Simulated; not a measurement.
# Screened on-site repulsion U and Hund's exchange J of the V t₂g orbitals in cubic CaVO₃

## What is wanted

A Hubbard model of the three V t₂g bands of CaVO₃ needs two energies: the on-site repulsion $U$ and Hund's exchange $J$. Together with the bandwidth, they largely decide how heavy the carriers of this correlated metal become. Both must be screened by all electronic transitions except those inside the t₂g bands, which the model treats itself; otherwise these would be counted twice. The question is how far this reduces the bare repulsion, whether a hand estimate is good enough, and why $J$ is reduced much less.

The cell is the ideal cubic perovskite. Real CaVO₃ has tilted octahedra and is orthorhombic at room temperature.

## Model

In the constrained random-phase approximation (constrained RPA),

$$U=\langle\phi\phi|\,\varepsilon_r^{-1}v\,|\phi\phi\rangle ,$$

where $v$ is the Coulomb interaction and $\varepsilon_r$ leaves out transitions inside the t₂g bands. This keeps $\varepsilon_r$ finite at long waves, although the substance is a metal.

The first approximation replaces the orbital density by a Gaussian with form factor $|f(q)|^2=e^{-\sigma^2q^2}$. With $e^2$ short for $e^2/4\pi\varepsilon_0$, the bare repulsion is

$$V_0=\frac{2e^2}{\pi}\int_0^\infty |f(q)|^2\,dq=\frac{e^2}{\sqrt\pi\,\sigma}.$$

The second approximation treats the crystal as a homogeneous medium:

$$U=\frac{2e^2}{\pi}\int_0^\infty |f(q)|^2\,\varepsilon_r^{-1}(q)\,dq .$$

If $\varepsilon_r$ did not depend on $q$, this would be the simple division $V_0/\varepsilon_r(0)$. In fact $\varepsilon_r^{-1}(q)$ rises towards one at short wavelengths, so the homogeneous $U$ must lie above that value. The third approximation is an interpolation for the rise, with electron-gas parameters:

$$\varepsilon(q)=1+\left[\frac{1}{\varepsilon_r(0)-1}+\frac{q^2}{q_{TF}^2}+\left(\frac{\hbar^2q^2/2m_0}{\hbar\omega_p}\right)^2\right]^{-1}.$$

| quantity | symbol | value | unit | origin |
| --- | --- | --- | --- | --- |
| volume of the cell | $V$ | 56.2 | Å³ | from the cell |
| valence electrons in the cell: 1 Ca × 2 + 1 V × 5 + 3 O × 6 | $N$ | 25 | – | counted from the periodic table |
| bare on-site repulsion, mean over the orbitals of the metal shell | $V_0$ | 16.10 | eV | computed [1] |
| bare Hund exchange | $J_0$ | 0.556 | eV | computed [1] |
| long-wave limit of the constrained inverse dielectric function | $\varepsilon_r^{-1}(0)$ | 0.166 | – | computed [1] |

[1] Computed: unnamed code, constrained RPA on LDA, plane waves, PAW.

Constants: $\hbar^2/2m_0$ = 3.81 eV Å²; $e^2/4\pi\varepsilon_0$ = 14.4 eV Å; $a_B$ = 0.52918 Å.

## Working: U

The long-wave dielectric constant and the simple division are

$$\varepsilon_r(0)=\frac{1}{0.166}=6.02,\qquad U^{(0)}=16.10\ \text{eV}\times0.166=2.67\ \text{eV}.$$

The bare repulsion fixes the width of the orbital:

$$\sigma=\frac{14.40\ \text{eV Å}}{\sqrt\pi\times16.10\ \text{eV}}=0.5046\ \text{Å}.$$

The valence-electron density sets the two electron-gas parameters:

$$n=\frac{25}{56.20\ \text{Å}^3}=0.4448\ \text{Å}^{-3},$$

$$\hbar\omega_p=\sqrt{8\pi n\,e^2\,\frac{\hbar^2}{2m_0}}=\sqrt{11.18\times14.40\times3.810}\ \text{eV}=24.77\ \text{eV},$$

$$q_{TF}=\sqrt{\frac{4(3\pi^2n)^{1/3}}{\pi a_B}}=\sqrt{\frac{4\times13.17^{1/3}}{1.662}}\ \text{Å}^{-1}=2.384\ \text{Å}^{-1}.$$

The integral is taken by the midpoint rule. The range from 0 to 5 Å⁻¹ is cut into intervals of 0.5 Å⁻¹, and both factors are evaluated at each centre.

form factor and single-pole inverse dielectric function at the centres of intervals of 0.5 1/Å (from the two formulas):

| q (1/Å) | exp(−σ²q²) | 1/ε(q) | product |
| --- | --- | --- | --- |
| 0.25 | 0.984 | 0.174 | 0.171 |
| 0.75 | 0.867 | 0.234 | 0.203 |
| 1.25 | 0.672 | 0.347 | 0.233 |
| 1.75 | 0.459 | 0.490 | 0.225 |
| 2.25 | 0.276 | 0.629 | 0.173 |
| 2.75 | 0.146 | 0.742 | 0.108 |
| 3.25 | 0.0679 | 0.824 | 0.0560 |
| 3.75 | 0.0279 | 0.880 | 0.0245 |
| 4.25 | 0.0101 | 0.917 | 0.00923 |
| 4.75 | 0.00320 | 0.942 | 0.00301 |

The last column adds up to 1.21, so

$$U^{(1)}=\frac{2\times14.40\ \text{eV Å}}{\pi}\times1.21\times0.5\ \text{Å}^{-1}=5.55\ \text{eV}.$$

## Working: J

Hund's exchange is the self-interaction of an overlap density, the product of two different t₂g orbitals. Orthogonality removes its net charge, and the even parity of d orbitals removes its dipole. What remains has angular momentum $\ell=2$ and $\ell=4$.

For a Gaussian multipole, $|f|^2\propto q^{2\ell}e^{-\sigma^2q^2}$. Setting the derivative to zero puts the peak at $q=\sqrt{\ell}/\sigma$. The long waves, where screening is strong, therefore hardly contribute to $J$.

As a single representative wavenumber, take the $\ell=4$ peak at $2q_J$, with

$$q_J=\frac1\sigma=\frac{1}{0.5046\ \text{Å}}=1.98\ \text{Å}^{-1}.$$

In the bracket of $\varepsilon(2q_J)$ the first two terms together give 2.958, and the last gives $(59.75/24.77)^2=2.412^2=5.818$. Hence

$$J^{(1)}=\frac{J_0}{\varepsilon(2q_J)}=\frac{0.556\ \text{eV}}{1+1/(2.958+5.818)}=0.50\ \text{eV}.$$

## The answer and its doubt

The reference is a constrained-RPA calculation on LDA bands. The inputs $V_0$, $J_0$ and $\varepsilon_r(0)$ come from the same calculation, so the comparison tests only how screening is carried from long waves to the size of an orbital.

| quantity | estimate | reference | unit | estimate less reference |
| --- | --- | --- | --- | --- |
| simple division, against the constrained-RPA U | 2.67 | 3.19 (a) | eV | −0.520 (−16.3 %) |
| homogeneous model, against the same | 5.55 | 3.19 (a) | eV | +2.36 (+74 %) |
| J, against the constrained-RPA J | 0.50 | 0.41 (a) | eV | +0.0900 (+22 %) |

(a) Full calculation, as in [1].

**For U, the homogeneous model screens far too little.** It uses the mean density of the cell, whereas the orbital sits where density and polarisability are much higher. Density alone is a weak lever, however. Near $q=1.5$ Å⁻¹ the three terms in the bracket are roughly 0.2, 0.4 and 0.1. Doubling $n$ lowers the second by a fifth and halves the third, which reduces $\varepsilon^{-1}$ by only about a tenth; the miss calls for a reduction of more than 40 %. The larger part is therefore probably local charge transfer: an added d electron pushes back charge that the oxygen neighbours share with vanadium. This attribution is argued, not shown.

Simple division comes closer because it leaves out two opposing effects, the fading of screening with $q$ and its local enhancement.

**For J, the choice of wavenumber can account for the miss.** The $\ell=2$ peak lies at $\sqrt2/\sigma$, about 2.8 Å⁻¹, where the table gives $\varepsilon^{-1}\approx0.74$. The full calculation has $J/J_0=0.41/0.556=0.74$. So close a match is partly luck, since one wavenumber stands for a whole integral. It is nevertheless plausible that the model serves $J$ better than $U$: a density without net charge has a field that falls off quickly outside the atom and drives little charge transfer from the neighbours.

For the t₂g model, use $U=3.19$ eV and $J=0.41$ eV. Constrained screening thus cuts the repulsion to about a fifth of its bare value, while Hund's exchange keeps about three quarters. Simple division is good enough for a first guess at $U$; the homogeneous model is not. Both recommended values belong to this choice of orbitals and energy window and should not be carried over to a model with another choice.

To do better, repeat the constrained RPA for the orthorhombic cell, keeping the full position dependence of the screening and the frequency dependence of $U$. The spectrum of the resulting Hubbard model can then be tested against photoemission.

## Range of validity

- **Energy:** The static $U$ holds for processes slow compared with the transitions that screen it. At higher frequencies $U(\omega)$ is needed, and above the plasmon energy it rises towards $V_0$.
- **Temperature:** Thermal energies are tiny beside the interband energies, so temperature acts mainly through the crystal structure.
- **Doping:** Small changes of t₂g filling matter little. Large ones alter which transitions from oxygen states into the t₂g bands are open, and $\varepsilon_r$ must be recalculated.
- **Size:** A film of thickness $d$ changes the screening mainly below $q\sim1/d$, about 0.1 Å⁻¹ for 1 nm. In films of a few cells, the surroundings and the surface structure must be included.
- **Coupling:** The scheme needs t₂g bands that can be separated from the rest and a screening response that RPA describes. Where the bands mix strongly, a model with explicit oxygen orbitals takes over, with its own, larger $U$; where the screening electrons are themselves strongly correlated, corrections beyond RPA are needed.

Run time: 2.4 min on 4 threads of Arm Neoverse V1, shared host (SCF and constrained RPA, LDA, CaVO3, 5 atoms, k-mesh 6×6×6, cutoff 420 eV, screening k-mesh 6×6×6).

[Starting structures of one or more of these runs were taken from the Materials Project.]
